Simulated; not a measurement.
**Ga2SeO (model structure): convergence and level of theory in optics**

Settings are changed, step by step, from a base run on Ga2SeO (model structure). The cell was made here by substitution or stacking, whether or not such a phase is known.

Main program and level: unnamed code; DFT, PBE, plane-wave PAW, default files, scalar-relativistic, independent-particle optical response without local fields.

This is a report of a sequence of runs, with most program output left out.

## 1. The structure

The cell holds 4 atoms: 1 Se, 2 Ga and 1 O. Cell: a = 3.448 Å, b = 3.448 Å, c = 32.521 Å, α = 90.0°, β = 90.0°, γ = 120.0°. All S replaced by O in a single layer of Ga2SeS. Vacuum lies along c. The height across the vacuum is the one that the program set for its solve, not the one typed.

## 2. Relaxation

The structure was built or cut out here, so it is relaxed before any spectrum is computed.

This step: DFT, PBE, plane-wave PAW, default files, scalar-relativistic, relaxation.

The input, input.yaml:

```yaml
crystal:
  lattice:
    - [3.44825111, 0.0, 0.0]
    - [-1.72412556, 2.98627306, 0.0]
    - [0.0, 0.0, 20.71316188]
  atoms:
    - { symbol: Se, position: [0.0, 0.0, 0.39474257] }
    - { symbol: Ga, position: [0.66666667, 0.33333333, 0.55916283] }
    - { symbol: Ga, position: [0.66666667, 0.33333333, 0.44870689] }
    - { symbol: O, position: [0.0, 0.0, 0.60525743] }
  periodic: [true, true, false]
kpoints:
  mp_grid: { grid: [9, 9, 1] }
scf:
  occupations: { method: fermi_dirac, width: 0.05 }
hamiltonian:
  xc: pbe
  pseudopotentials: { kind: paw }
output:
  forces: true
  stress: true
relax:
  f_tol: 0.02
  max_steps: 50
  cell: {}
```

On the command line:

```console
dft run input.yaml --threads 4 --pin off --max-ram 8192MiB --backend cpu --events-out ev --progress --plain --runs-dir out
```

Wall time 13 s (4 threads of Intel Xeon Platinum 8488C (Sapphire Rapids), shared host); peak memory 0.7 GiB; 44 s of CPU time.

With the open boundary the program solves in a cell lengthened to 32.5 Å along the normal; volumes below are of that cell.

The steps of the relaxation:

| step | energy less that of the first step (eV) | largest force component (eV/Å) | volume (Å³) |
| --- | --- | --- | --- |
| 1 | 0.0000 | 4.4941 | 334.88 |
| 2 | -0.9691 | 0.8673 | 340.96 |
| 3 | -1.0082 | 0.1734 | 337.01 |
| 4 | -1.0098 | 0.0293 | 337.41 |
| 5 | -1.0098 | 0.0018 | 337.66 |
| 6* | -1.0107 | 0.0018 | 337.66 |

Relaxation steps marked * repeat the geometry before them on a plane-wave basis chosen anew for their cell, so energy and pressure can jump there.

The run keeps the 6 symmetry operations that it works with, so distortions that break them were not tested.

| cell as run | before | after | change |
| --- | --- | --- | --- |
| a (Å) | 3.448 | 3.463 | +0.4 % |
| b (Å) | 3.448 | 3.463 | +0.4 % |

The atoms that moved most (Å, along periodic axes as changes of fractional coordinates times the final cell, across vacuum about the mean position):

| atom | dx | dy | dz | length |
| --- | --- | --- | --- | --- |
| Ga2 | 0.000 | 0.000 | 0.260 | 0.260 |
| O4 | 0.000 | 0.000 | -0.172 | 0.172 |
| Se1 | 0.000 | 0.000 | -0.149 | 0.149 |
| Ga3 | 0.000 | 0.000 | 0.061 | 0.061 |

Final coordinates:

```xyz
4
Lattice="3.4625 0.0000 0.0000 -1.7313 2.9986 0.0000 0.0000 0.0000 32.5209" Properties=species:S:1:pos:R:3
Se    0.0000    0.0000    8.0272
Ga    1.7313    0.9995   11.8422
Ga    1.7313    0.9995    9.3549
O     0.0000    0.0000   12.3650
```

The relaxation ends with a largest force component of 0.0018 eV/Å.

## 3. Spectrum

With the density converged, the vertical transitions are summed over the zone.

This step: DFT, PBE, plane-wave PAW, default files, scalar-relativistic, independent-particle optical response without local fields.

The input, input.yaml:

```yaml
crystal:
  lattice:
    - [3.4625296374, 2.9e-09, 0.0]
    - [-1.7312648212, 2.9986386259, 0.0]
    - [0.0, 0.0, 32.5208567467]
  atoms:
    - { symbol: Se, position: [0.0, 0.0, 0.2468333217] }
    - { symbol: Ga, position: [0.6666666667, 0.3333333333, 0.3641412791] }
    - { symbol: Ga, position: [0.6666666667, 0.3333333333, 0.2876597779] }
    - { symbol: O, position: [0.0, 0.0, 0.3802166328] }
  periodic: [true, true, false]
kpoints:
  mp_grid: { grid: [9, 9, 1] }
scf:
  occupations: { method: fixed }
hamiltonian:
  xc: pbe
  pseudopotentials: { kind: paw }
output:
  optics:
    e_range: [0, 10]
    de: 0.05
    sigma: 0.15
    nscf_kmesh: { grid: [15, 15, 1] }
    bands: { spectra_wanted_up_to: 10 }
```

Run time: 35 s. Hardware: 4 threads; peak memory 1.3 GiB.

This step gave:

```
static polarisability along x                         : 5.145 Å
onset (0.5 % absorbance, or the direct gap if higher) : 0.4448 eV
strongest absorbance peak                             : 5.688 eV
peak absorbance                                       : 22.67 %
least direct gap on the mesh                          : 0.3917 eV
bands summed                                          : 57
spectra valid up to                                   : 15.61 eV
program's estimate of the k-sum error in Im epsilon   : 0.04 %
electrons in the f-sum                                : 14.87
```

The absorbance of the free sheet, E ∥ x or y by photon energy; read off at these points:

| photon energy (eV) | absorbance of the free sheet, E ∥ x or y (%) |
| --- | --- |
| 0.000 | 0 |
| 0.250 | 0.0528 |
| 0.500 | 0.576 |
| 0.750 | 0.307 |
| 1.000 | 0.178 |
| 1.250 | 0.142 |
| 1.500 | 0.130 |
| 1.750 | 0.129 |
| 2.000 | 0.146 |
| 2.250 | 1.29 |
| 2.500 | 3.24 |
| 2.750 | 6.35 |
| 2.900 | 8.12 |
| 3.000 | 7.70 |
| 3.250 | 5.33 |
| 3.500 | 4.12 |
| 3.750 | 7.95 |
| 4.000 | 9.65 |
| 4.250 | 19.0 |
| 4.400 | 21.6 |
| 4.500 | 20.1 |
| 4.750 | 13.4 |
| 5.000 | 11.9 |
| 5.250 | 12.7 |
| 5.500 | 16.3 |
| 5.700 | 22.6 |
| 5.750 | 22.1 |
| 6.000 | 17.6 |
| 6.250 | 14.4 |
| 6.500 | 19.0 |
| 6.750 | 17.5 |
| 7.000 | 16.7 |
| 7.250 | 15.5 |
| 7.500 | 14.8 |
| 7.750 | 10.8 |
| 8.000 | 8.59 |
| 8.250 | 10.3 |
| 8.350 | 11.0 |
| 8.500 | 10.3 |
| 8.750 | 8.88 |
| 9.000 | 8.15 |
| 9.250 | 8.50 |
| 9.500 | 7.29 |
| 9.750 | 7.09 |
| 10.000 | 7.22 |

## 4. Functional LDA

Another local or semilocal functional on the same cell shows how much of the result is the choice of functional.

This step: DFT, LDA, plane-wave PAW, default files, scalar-relativistic, independent-particle optical response without local fields.

input.yaml: that of step 3 with these lines changed.

```diff
@@ -16,3 +16,3 @@
 hamiltonian:
-  xc: pbe
+  xc: lda
   pseudopotentials: { kind: paw }
```

Wall time 33 s (4 threads); peak memory 1.3 GiB; 2.1 min of CPU time.

Read-outs, printed or worked out from the files:

```
static polarisability along x                         : 6.103 Å
onset (0.5 % absorbance, or the direct gap if higher) : 0.3327 eV
strongest absorbance peak                             : 5.617 eV
peak absorbance                                       : 22.48 %
least direct gap on the mesh                          : 0.3083 eV
bands summed                                          : 56
spectra valid up to                                   : 15.70 eV
electrons in the f-sum                                : 14.89
```

The absorbance of the free sheet has structure finer than the step of the table below, so its rows give means over 0.5 eV, whole bins alone (the curve runs from 0 to 10 eV). Peaks (eV: height): base run 2.90: 8.12, 4.40: 21.6, 5.70: 22.6, 6.50: 19.0; functional LDA 2.80: 8.06, 4.25: 22.0, 5.60: 22.4, 6.40: 19.1.

The runs together. The absorbance of the free sheet by photon energy; means over each step:

| photon energy (eV) | base run (%) | functional LDA (%) |
| --- | --- | --- |
| 0.5 | 0.391 | 0.482 |
| 1.0 | 0.192 | 0.191 |
| 1.5 | 0.132 | 0.149 |
| 2.0 | 0.294 | 0.550 |
| 2.5 | 3.43 | 4.65 |
| 3.0 | 7.11 | 6.56 |
| 3.5 | 5.00 | 5.11 |
| 4.0 | 11.5 | 14.8 |
| 4.5 | 18.7 | 17.7 |
| 5.0 | 12.4 | 11.5 |
| 5.5 | 17.0 | 18.2 |
| 6.0 | 17.6 | 16.8 |
| 6.5 | 17.6 | 18.0 |
| 7.0 | 16.6 | 16.1 |
| 7.5 | 14.1 | 13.4 |
| 8.0 | 9.28 | 9.58 |
| 8.5 | 10.1 | 9.29 |
| 9.0 | 8.36 | 8.31 |
| 9.5 | 7.58 | 7.64 |

The static polarisability goes from 5.15 to 6.10 Å, the least direct gap goes from 0.392 to 0.308 eV, the onset goes from 0.445 to 0.333 eV and the strongest peak goes from 5.69 to 5.62 eV, at about the same cost.

## 5. Sum at the mesh points, 15×15×1

How good is the plain sum over mesh points?

This step: DFT, PBE, plane-wave PAW, default files, scalar-relativistic, independent-particle optical response without local fields.

input.yaml: that of step 4 with these lines changed.

```diff
@@ -16,3 +16,3 @@
 hamiltonian:
-  xc: lda
+  xc: pbe
   pseudopotentials: { kind: paw }
@@ -24,2 +24,3 @@
     nscf_kmesh: { grid: [15, 15, 1] }
+    kdotp_interpolation: "off"
     bands: { spectra_wanted_up_to: 10 }
```

It took 20 s on 4 threads; peak memory 1.1 GiB; 74 s of CPU time.

Read-outs, printed or worked out from the files:

* static polarisability along x: 5.830 Å
* least direct gap on the mesh: 0.3917 eV
* bands summed: 57
* spectra valid up to: 15.90 eV
* electrons in the f-sum: 14.87

The sum runs over mesh points 0.14 Å⁻¹ apart with no interpolation, so peaks are partly noise of the mesh and static values carry its error.

The absorbance of the free sheet has structure finer than the step of the table below, so its rows give means over 0.25 eV, whole bins alone (the curve runs from 0 to 10 eV). Peaks (eV: height): base run 2.900: 8.12, 4.400: 21.6, 5.700: 22.6, 6.500: 19.0; sum at the mesh points, 15×15×1 2.900: 8.46, 4.350: 19.4, 5.850: 21.0, 6.450: 19.4, 6.900: 20.3.

The runs together. Table of absorbance of the free sheet by photon energy; means over each step:

| photon energy (eV) | base run (%) | sum at the mesh points, 15×15×1 (%) |
| --- | --- | --- |
| 0.25 | 0.0965 | 0.248 |
| 0.50 | 0.501 | 0.638 |
| 0.75 | 0.323 | 0.337 |
| 1.00 | 0.182 | 0.143 |
| 1.25 | 0.143 | 0.221 |
| 1.50 | 0.131 | 0.0273 |
| 1.75 | 0.129 | 0.134 |
| 2.00 | 0.173 | 0.289 |
| 2.25 | 1.43 | 1.35 |
| 2.50 | 3.30 | 3.24 |
| 2.75 | 6.18 | 6.40 |
| 3.00 | 7.55 | 7.25 |
| 3.25 | 5.40 | 5.56 |
| 3.50 | 4.37 | 4.31 |
| 3.75 | 7.52 | 8.05 |
| 4.00 | 10.4 | 10.7 |
| 4.25 | 18.6 | 18.0 |
| 4.50 | 19.7 | 18.2 |
| 4.75 | 13.7 | 16.4 |
| 5.00 | 12.1 | 12.1 |
| 5.25 | 12.6 | 10.9 |
| 5.50 | 16.6 | 17.6 |
| 5.75 | 21.6 | 20.9 |
| 6.00 | 17.5 | 18.6 |
| 6.25 | 15.1 | 14.6 |
| 6.50 | 18.4 | 17.8 |
| 6.75 | 17.6 | 17.3 |
| 7.00 | 16.7 | 18.6 |
| 7.25 | 15.5 | 15.4 |
| 7.50 | 14.6 | 12.2 |
| 7.75 | 10.9 | 10.7 |
| 8.00 | 8.80 | 11.0 |
| 8.25 | 10.2 | 9.25 |
| 8.50 | 10.3 | 10.5 |
| 8.75 | 8.93 | 9.45 |
| 9.00 | 8.22 | 7.56 |
| 9.25 | 8.36 | 8.18 |
| 9.50 | 7.42 | 8.46 |
| 9.75 | 7.08 | 6.63 |

The static polarisability goes from 5.15 to 5.83 Å and the least direct gap stays at 0.392 eV, in 56 % of the base run's time.

## 6. Another setting tried

In this try the input is made faulty on purpose, to show what that does.

input.yaml: that of step 5 with these lines changed.

```diff
@@ -15,2 +15,3 @@
   occupations: { method: fixed }
+  max_iter: 60
 hamiltonian:
@@ -22,5 +23,4 @@
     de: 0.05
-    sigma: 0.15
+    sigma: "100 fs"
     nscf_kmesh: { grid: [15, 15, 1] }
-    kdotp_interpolation: "off"
     bands: { spectra_wanted_up_to: 10 }
```

Wall time 0.02 s (4 threads); peak memory 0.028 GiB.

The run ended with an error.

The program's message: “Error: YAML parse error: error: line 24 column 12: expected [energy], got [time] (`fs`)”

The change that led to it: output.optics.sigma = "100 fs".

The cure is to go back to the base run's input.

## 7. Uniaxial strain, x +6.0 %

How does the response follow a deformation of the cell?

input.yaml: that of step 6 with these lines changed.

```diff
@@ -2,4 +2,4 @@
   lattice:
-    - [3.4625296374, 2.9e-09, 0.0]
-    - [-1.7312648212, 2.9986386259, 0.0]
+    - [3.6702814157, 2.9e-09, 0.0]
+    - [-1.8351407105, 2.9986386259, 0.0]
     - [0.0, 0.0, 32.5208567467]
@@ -15,3 +15,2 @@
   occupations: { method: fixed }
-  max_iter: 60
 hamiltonian:
@@ -23,4 +22,4 @@
     de: 0.05
-    sigma: "100 fs"
-    nscf_kmesh: { grid: [15, 15, 1] }
+    sigma: 0.15
+    nscf_kmesh: { grid: [16, 16, 1] }
     bands: { spectra_wanted_up_to: 10 }
```

Elapsed: 78 s, on 4 threads; peak memory 2.5 GiB; 5.1 min of CPU time.

Numbers from this step:

| Item | Value |
| --- | --- |
| static polarisability along x | 4.838 Å |
| onset (0.5 % absorbance, or the direct gap if higher) | 0.7846 eV |
| strongest absorbance peak | 4.360 eV |
| peak absorbance | 23.15 % |
| least direct gap on the mesh | 0.5208 eV |
| spectra valid up to | 15.43 eV |
| program's estimate of the k-sum error in Im epsilon | 0.09 % |
| electrons in the f-sum | 14.67 |

The atoms keep their fractional positions in the strained cell; they aren't relaxed.

The static polarisability goes from 5.15 to 4.84 Å, the least direct gap goes from 0.392 to 0.521 eV, the onset goes from 0.445 to 0.785 eV and the strongest peak, at 5.69 eV before, now lies at 4.36 eV, at 2.2 times the base run's time.

## 8. Settings drawn wide

A setting or two is moved away from the usual value to see whether the spectrum cares.

input.yaml: that of step 7 with these lines changed.

```diff
@@ -2,4 +2,4 @@
   lattice:
-    - [3.6702814157, 2.9e-09, 0.0]
-    - [-1.8351407105, 2.9986386259, 0.0]
+    - [3.4625296374, 2.9e-09, 0.0]
+    - [-1.7312648212, 2.9986386259, 0.0]
     - [0.0, 0.0, 32.5208567467]
@@ -14,3 +14,3 @@
 scf:
-  occupations: { method: fixed }
+  occupations: { method: tetrahedron_uncorrected }
 hamiltonian:
@@ -23,3 +23,3 @@
     sigma: 0.15
-    nscf_kmesh: { grid: [16, 16, 1] }
+    nscf_kmesh: { grid: [15, 15, 1] }
     bands: { spectra_wanted_up_to: 10 }
```

Elapsed: 35 s, on 4 threads; peak memory 1.3 GiB.

This step gave:

| Quantity | Value |
| --- | --- |
| static polarisability along x | 5.145 Å |
| onset (0.5 % absorbance, or the direct gap if higher) | 0.4448 eV |
| strongest absorbance peak | 5.688 eV |
| peak absorbance | 22.67 % |
| least direct gap on the mesh | 0.3917 eV |
| spectra valid up to | 15.61 eV |
| program's estimate of the k-sum error in Im epsilon | 0.04 % |
| electrons in the f-sum | 14.87 |

The runs together. The absorbance of the free sheet by photon energy; read off at these points:

| photon energy (eV) | base run (%) | settings drawn wide (%) |
| --- | --- | --- |
| 0.000 | 0 | 0 |
| 0.250 | 0.0528 | 0.0528 |
| 0.500 | 0.576 | 0.576 |
| 0.750 | 0.307 | 0.307 |
| 1.000 | 0.178 | 0.178 |
| 1.250 | 0.142 | 0.142 |
| 1.500 | 0.130 | 0.130 |
| 1.750 | 0.129 | 0.129 |
| 2.000 | 0.146 | 0.146 |
| 2.250 | 1.29 | 1.29 |
| 2.500 | 3.24 | 3.24 |
| 2.750 | 6.35 | 6.35 |
| 2.900 | 8.12 | 8.12 |
| 3.000 | 7.70 | 7.70 |
| 3.250 | 5.33 | 5.33 |
| 3.500 | 4.12 | 4.12 |
| 3.750 | 7.95 | 7.95 |
| 4.000 | 9.65 | 9.65 |
| 4.250 | 19.0 | 19.0 |
| 4.400 | 21.6 | 21.6 |
| 4.500 | 20.1 | 20.1 |
| 4.750 | 13.4 | 13.4 |
| 5.000 | 11.9 | 11.9 |
| 5.250 | 12.7 | 12.7 |
| 5.500 | 16.3 | 16.3 |
| 5.700 | 22.6 | 22.6 |
| 5.750 | 22.1 | 22.1 |
| 6.000 | 17.6 | 17.6 |
| 6.250 | 14.4 | 14.4 |
| 6.500 | 19.0 | 19.0 |
| 6.750 | 17.5 | 17.5 |
| 7.000 | 16.7 | 16.7 |
| 7.250 | 15.5 | 15.5 |
| 7.500 | 14.8 | 14.8 |
| 7.750 | 10.8 | 10.8 |
| 8.000 | 8.59 | 8.59 |
| 8.250 | 10.3 | 10.3 |
| 8.350 | 11.0 | 11.0 |
| 8.500 | 10.3 | 10.3 |
| 8.750 | 8.88 | 8.88 |
| 9.000 | 8.15 | 8.15 |
| 9.250 | 8.50 | 8.50 |
| 9.500 | 7.29 | 7.29 |
| 9.750 | 7.09 | 7.09 |
| 10.000 | 7.22 | 7.22 |

The static polarisability stays at 5.15 Å, the least direct gap stays at 0.392 eV, the onset stays at 0.445 eV and the strongest peak stays at 5.69 eV, at about the same cost.

## 9. Runs side by side

Missteps, static runs and runs along another axis are left out of this table.

Times are for 4 threads of Intel Xeon Platinum 8488C (Sapphire Rapids), shared host. The runs compared:

| no. | run | static polarisability along x (Å) | least direct gap on the mesh (eV) | time | memory (GiB) |
| --- | --- | --- | --- | --- | --- |
| 1 | spectrum | 5.145 | 0.3917 | 35 s | 1.3 |
| 2 | functional LDA | 6.103 | 0.3083 | 33 s | 1.3 |
| 3 | sum at the mesh points, 15×15×1 (k not converged) | 5.830 | 0.3917 | 20 s | 1.1 |
| 4 | uniaxial strain, x +6.0 % | 4.838 | 0.5208 | 78 s | 2.5 |
| 5 | settings drawn wide | 5.145 | 0.3917 | 35 s | 1.3 |

## 10. Summary of results

* static polarisability along x: 5.15 Å
* onset (0.5 % absorbance, or the direct gap if higher): 0.445 eV
* strongest absorbance peak: 5.69 eV
* peak absorbance: 22.7 %

In words: The static polarisability, missteps apart, moves most in “functional LDA” (+19 %), “sum at the mesh points, 15×15×1” (+13 %) and “uniaxial strain, x +6.0 %” (-6 %). It changes by under 1 % in “settings drawn wide”. In the base run the highest peak of the absorbance is 22.7 % of normally incident light, at 5.69 eV (E ∥ x, up to 10 eV). Across the runs of step 9 the static polarisability along x runs from 4.84 Å (uniaxial strain, x +6.0 %) to 6.10 Å (functional LDA), while the wall time spans a factor of 4.0. Excitons and phonon-assisted transitions are missing, and so are local fields; PBE gaps are as a rule too small, which pulls the onset down and the polarisability up. In the base run ε includes the program's bounded estimate of what the bands above those summed add. In the base run the cell is 32.5 Å high, and the in-plane polarisability is (ε − 1) times that height over 4π; a run in another cell uses its own height.

[Logs are printed without paths, hosts, clocks, repeated set-up lines and the standing remarks that a program may print on its own settings, such as how far it seeks lower states.]

[Hosts, paths, dates, database ids (printed as entryN), source tags and the programs' standing remarks are cut or masked in the printed files.]
